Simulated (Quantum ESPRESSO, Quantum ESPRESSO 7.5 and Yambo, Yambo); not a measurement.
**SrB6 (Pm-3m): a GW run with a negative gap**

Aim: the G0W0 gap of SrB6 (Pm-3m).

Calculated with Quantum ESPRESSO 7.5 and Yambo 5.3.0; LDA and many-body steps on it, plane waves.

The database entry behind the starting cell differs from later determinations by our own check (about 0.2 % short, old inner coordinate), so it need not match the best structure at ambient conditions.

**1. Starting point**

Symmetry: Pm-3m, No. 221, cubic system. Conventional cell: a = 4.190 Å, b = 4.190 Å, c = 4.190 Å, α = 90.00°, β = 90.00°, γ = 90.00°. Nearest to Sr lie 24 B at 3.08 Å. Nearest to B lie 6 B at 1.70 to 2.49 Å and 4 Sr at 3.08 Å. Farther neighbours are not listed.

Geometry: measured (diffraction); atoms relaxed with LDA. The runs that relaxed it are not among those shown.

**2. Ground state**

This step: Quantum ESPRESSO 7.5; DFT, LDA, plane waves, norm-conserving pseudopotentials.

The ground-state density comes first.

Input file pw.in:

```
&control
  calculation = 'scf'
  prefix = 'x'
  outdir = 'o'
  pseudo_dir = 'pseudo'
  tprnfor = .true.
  tstress = .true.
/
&system
  ibrav = 0
  nat = 7
  ntyp = 2
  ecutwfc = 76.0
  nbnd = 21
  force_symmorphic = .true.
/
&electrons
  conv_thr = 1e-10
  electron_maxstep = 80
  mixing_beta = 0.5
/
ATOMIC_SPECIES
  Sr 87.62 Sr.upf
  B 10.81 B.upf
CELL_PARAMETERS angstrom
  4.1900000000 0.0000000000 0.0000000000
  0.0000000000 4.1900000000 0.0000000000
  0.0000000000 0.0000000000 4.1900000000
ATOMIC_POSITIONS crystal
  Sr 0.0000000000 0.0000000000 0.0000000000
  B 0.5000000000 0.5000000000 0.2031272642
  B 0.5000000000 0.5000000000 0.7968727358
  B 0.2031272642 0.5000000000 0.5000000000
  B 0.7968727358 0.5000000000 0.5000000000
  B 0.5000000000 0.2031272642 0.5000000000
  B 0.5000000000 0.7968727358 0.5000000000
K_POINTS automatic
  6 6 6 0 0 0
```

On the command line:

```console
> OMP_NUM_THREADS=1 mpirun -n 8 pw.x -nk 8 -in pw.in > pw.out
```

What it wrote:

```text
Program PWSCF v.7.5 starts

     This program is part of the open-source Quantum ESPRESSO suite
     for quantum simulation of materials; please cite
         "P. Giannozzi et al., J. Phys.:Condens. Matter 21 395502 (2009);
         "P. Giannozzi et al., J. Phys.:Condens. Matter 29 465901 (2017);
         "P. Giannozzi et al., J. Chem. Phys. 152 154105 (2020);
     in publications or presentations arising from this work. More details at
     Message from routine setup:
[...]
total   stress  (Ry/bohr**3)                   (kbar)     P=      -61.09
  -0.00041527   0.00000000   0.00000000          -61.09        0.00        0.00
   0.00000000  -0.00041527   0.00000000            0.00      -61.09        0.00
   0.00000000   0.00000000  -0.00041527            0.00        0.00      -61.09

     XML data file, charge density, pseudopotentials, collected wavefunctions

=------------------------------------------------------------------------------=
   JOB DONE.
=------------------------------------------------------------------------------=
[key lines of the parts left out:]
!    total energy              =    -104.26889793 Ry
convergence has been achieved in  10 iterations
```

Wall time 7.2 s (8 MPI ranks of Arm Neoverse V2, shared host); peak memory 0.56 GiB; 57 s of CPU time.

Numbers from this step:

```yaml
total_energy: -1418.6506 eV
gap: 0.1003 eV
k_of_the_valence_top: 0, 0, 0.3333
k_of_the_conduction_bottom: 0, 0, -0.5
least_direct_gap: 0.1709 eV
pressure: -6.109 GPa
```

The gap is indirect, with the least direct gap 0.07 eV higher. The pressure of -6 GPa says that this functional would shrink the cell; it is kept.

**3. Ground state**

pw.in, as its differences from that of step 2:

```diff
@@ -12,3 +12,3 @@
   ntyp = 2
-  ecutwfc = 76.0
+  ecutwfc = 68.0
   nbnd = 21
```

What it wrote:

```text
[banner, memory and clock lines left out]
Program PWSCF v.7.5 starts

     Message from routine setup:
     using ibrav=0 with symmetry is DISCOURAGED, use correct ibrav instead

     G-vector sticks info

     bravais-lattice index     =            0
     lattice parameter (alat)  =       7.9180  a.u.
     unit-cell volume          =     496.4079 (a.u.)^3
     number of atoms/cell      =            7
     number of atomic types    =            2
     number of electrons       =        28.00
[...]
atom    7 type  2   force =     0.00000000   -0.00447796    0.00000000

     Total force =     0.010969     Total SCF correction =     0.000004

     Computing stress (Cartesian axis) and pressure

          total   stress  (Ry/bohr**3)                   (kbar)     P=      -63.32
  -0.00043045   0.00000000   0.00000000          -63.32        0.00        0.00
   0.00000000  -0.00043045   0.00000000            0.00      -63.32        0.00
   0.00000000   0.00000000  -0.00043045            0.00        0.00      -63.32

     XML data file, charge density, pseudopotentials, collected wavefunctions
[key lines of the parts left out:]
!    total energy              =    -104.26781111 Ry
convergence has been achieved in  10 iterations
```

Wall time 6.7 s (8 MPI ranks); peak memory 0.57 GiB.

Numbers from this step:

| Property | Result |
| --- | --- |
| total energy | -1418.6358 eV |
| gap | 0.1002 eV |
| k of the valence top | 0, 0, 0.3333 |
| k of the conduction bottom | 0, 0, -0.5 |
| least direct gap | 0.1712 eV |
| pressure | -6.332 GPa |

The gap is 0.100 eV, as in the run before at this level.

**4. G0W0**

This step: Yambo 5.3.0; G0W0 on LDA, plane waves, norm-conserving pseudopotentials.

G0W0 replaces the xc potential by the self-energy, built once from these orbitals. Only a window of levels is corrected, while the sums run over the empty bands that the input names.

Input file gw1.in:

```
HF_and_locXC
gw0
dyson
ppa
em1d
rim_cut
RandQpts= 1000000
RandGvec= 1 RL
EXXRLvcs= 68 Ry
VXCRLvcs= 272 Ry
Chimod= "HARTREE"
% BndsRnXp
 1 | 320 |
%
NGsBlkXp= 17 Ry
% LongDrXp
 1 | 1 | 1 |
%
% GbndRnge
 1 | 320 |
%
DysSolver= "n"
ExtendOut
PPAPntXp= 27.21138 eV
% QPkrange
 3 | 3 | 13 | 16 |
 1 | 1 | 13 | 16 |
%
```

On the command line:

```console
> OMP_NUM_THREADS=2 mpirun -n 4 yambo -F gw1.in -J gw1 -C gw1 > gw1.log
```

What it wrote:

```text
 Yambo, version 5.3.0

 [02] CORE Variables Setup
 =========================

  [... cell, symmetries and grids as in the set-up ...]

  [02.05] Energies & Occupations
  ==============================

  [X] === General ===
  [X] Electronic Temperature                        :  0.000000  0.000000 [eV K]
  [X] Bosonic    Temperature                        :  0.000000  0.000000 [eV K]
  [X] Finite Temperature mode                       : no
  [X] El. density                                   :  0.38064E+24 [cm-3]
  [X] Fermi Level                                   :  8.518941 [eV]

  [X] === Gaps and Widths ===
  [X] Conduction Band Min                           :  0.171173 [eV]
  [X] Valence Band Max                              :  0.000000 [eV]
  [X] Filled Bands                                  :  14
  [X] Empty Bands                                   :    15   320
  [X] Direct Gap                                    :  0.171173 [eV]
  [X] Direct Gap localized at k                     :  3
  [X] Indirect Gap                                  :  0.171173 [eV]
  [X] Indirect Gap between kpts                     :  3  3
  [X] Last valence band width                       :  1.929531 [eV]
  [X] 1st conduction band width                     :  5.294022 [eV]

 [03] Transferred momenta grid and indexing
 ==========================================

 IBZ Q-points                                      :  10
 BZ  Q-points                                      :   64

 K/Q-points units:
 rlu = crystal or reduced units; cc = cartesian coordinates; iku = interal k-units

 Q [ 1]         [rlu]:  0.000000  0.000000  0.000000
 Q [ 2]         [rlu]:  0.000000  0.000000  0.250000
 Q [ 3]         [rlu]:  0.000000  0.000000 -0.500000
[...]
Q [ 8]         [rlu]:  0.250000  0.250000 -0.500000
 Q [ 9]         [rlu]:  0.250000 -0.500000 -0.500000
 Q [10]         [rlu]: -0.500000 -0.500000 -0.500000

 [04] Coloumb potential Random Integration (RIM)
 ===============================================

  [04.01] RIM initialization
  ==========================

  * Diagonal components only detected *

  8 x (sBL volume)        :  0.062461 [a.u.]
  sBZ random points       :  1000000
  Points outside the sBZ  :   7992674
  RL volume               :  0.499690 [a.u.]
  Integrated volume       :  0.500148 [a.u.]

  [04.02] RIM integrals
  =====================

  Gamma point sphere radius             :  0.071970 [a.u.]
  Points outside the sphere             :   799758
  [Int_sBZ(q=0) 1/q^2]*(Vol_sBZ)^(-1/3) =:  7.677921
                                 should be <:  7.795600

  Summary of Coulomb integrals for non-metallic bands |Q|[au] RIM/Bare

  Q [1] 0.100000E-4 0.984904 * Q [2] 0.198384 1.050352
  Q [4] 0.280558 1.048056 * Q [7] 0.343611 1.034451
  Q [3] 0.396768 1.019613 * Q [5] 0.443600 1.017752
  Q [8] 0.485940 1.015471 * Q [6] 0.561115 1.012155
[...]
wavefunctions                                    : Slater exchange(X)+Perdew & Wang(C)
  Global Gauge                                     : length
  X matrix size                                    :   619
  X band range                                     :     1   320
  X e/h energy range                               : -1.000000 -1.000000 [eV]
  X Time ordering                                  : R
  X Hxc Kernel                                     : HARTREE
  X Drude frequency                                :  0.000000  0.000000
  X poles                                          :  100.0000 [o/o]
  RL vectors in the sum                            :   5887
  [r,Vnl] included                                 : yes
  Field direction                                  :  0.577350E-5  0.577350E-5  0.577350E-5
  BZ energy Double Grid                            : no
  BZ energy DbGd points                            : 0
  BZ Q point size factor                           : -1.000000
  X Optical Averaged directions                    : none

 [07] Local Exchange-Correlation + Non-Local Fock
 ================================================

 [VXC] Plane waves :   37529
 [EXS] Plane waves :   4729

 QP @ state[ 1 ] K range:  1  1
 QP @ state[ 1 ] b range:  13  16
 QP @ state[ 2 ] K range:  3  3
 QP @ state[ 2 ] b range:  13  16

 [xc] Functional : Slater exchange(X)+Perdew & Wang(C)
 [xc] LIBXC used to calculate xc functional
  PP Number of Atomic Species                      :  2
  NLCC RL compoments                               :   37529
  PP Number of Atomic Species                      :  2
  NLCC RL compoments                               :   37529

 [xc] E_xc :  -10.90993 [Ha]
      E_xc :  -21.81987 [Ry]

  Local XC kind (lXC) : Slater exchange(X)+Perdew & Wang(C)
  Non-Local XC kind (nlXC) : Hartree-Fock

  Corrections @ K [1] :  [eV]
 <13|nlXC|13> = -13.63097  0.12796E-16 <13|lXC|13> = -12.45983  0.28323E-15
 <14|nlXC|14> = -13.63098  0.34405E-17 <14|lXC|14> = -12.45983  0.94408E-16
 <15|nlXC|15> = -7.150139  0.40357E-17 <15|lXC|15> = -11.51817  0.18882E-15
[...]
Corrections @ K [3] :  [eV]
[...]
<15|nlXC|15> = -11.80253 -0.15725E-17 <15|lXC|15> = -12.65915  0.56645E-15
 <16|nlXC|16> = -6.990975  0.97785E-18 <16|lXC|16> = -11.90482 -0.23602E-16

 [08] Dyson equation: Newton solver
 ==================================

  [08.01] G0W0 (W PPA)
  ====================

  [  GW  ] Bands range     :     1   320
  [GW/PPA] G damping       :  0.100000 [eV]

  QP @ state[ 1 ] K range:  1  1
  QP @ state[ 1 ] b range:  13  16
  QP @ state[ 2 ] K range:  3  3
  QP @ state[ 2 ] b range:  13  16

   Sc/G bands                                       :     1   320
   Sc/G damping                                     :  0.100000 ev
   Sc bands terminator                              : no
   Sx RL components                                 :   4729

   QP @ state[ 1 ] K range                          :  1  1
   QP @ state[ 1 ] b range                          :  13  16
   QP @ state[ 2 ] K range                          :  3  3
   QP @ state[ 2 ] b range                          :  13  16
   GF energies kind                                 : Slater exchange(X)+Perdew & Wang(C)
   GF WF`s kind                                     : Slater exchange(X)+Perdew & Wang(C)
   Xs energies kind                                 : Slater exchange(X)+Perdew & Wang(C)
   Xs WF`s kind                                     : Slater exchange(X)+Perdew & Wang(C)

 [11] Game Over & Game summary
```

The G0W0 gap on the mesh is -0.050 eV.

**5. The gaps**

```csv
run,starting gap (eV),gap (eV)
G0W0,0.171,-0.050
```

**6. Summary of results**

- outcome: negative gap, no value to quote
- settings: 4×4×4 mesh, 320 bands, screening to 231.3 eV

**Reading.** The lowest empty level came out 0.05 eV under the highest filled one. A one-shot correction keeps the start's filling, so a negative gap says that the order of the edge states has changed or that the run is at fault; it is no gap of the crystal. No run here shows the cause. In the G0W0 run levels were corrected at 2 k points alone, so a gap called «on the mesh» is the least over those, and an edge elsewhere would be missed. The 4×4×4 mesh is coarse for this cell, which bears on the long-range parts of exchange and screening. The many-body steps are scalar-relativistic: spin-orbit coupling is not in them.

[Paths, hosts, dates, memory and timing lines, banners, echoed tables and standing remarks are left out of the program output.]

[Logs are printed without paths, hosts, clocks, repeated set-up lines and the standing remarks that a program may print on its own settings, such as how far it seeks lower states.]

[Runs of the session that timed out or met a known fault of the program may be left out.]

[Hosts, paths, dates, database ids (printed as entryN), source tags and the programs' standing remarks are cut or masked in the printed files.]
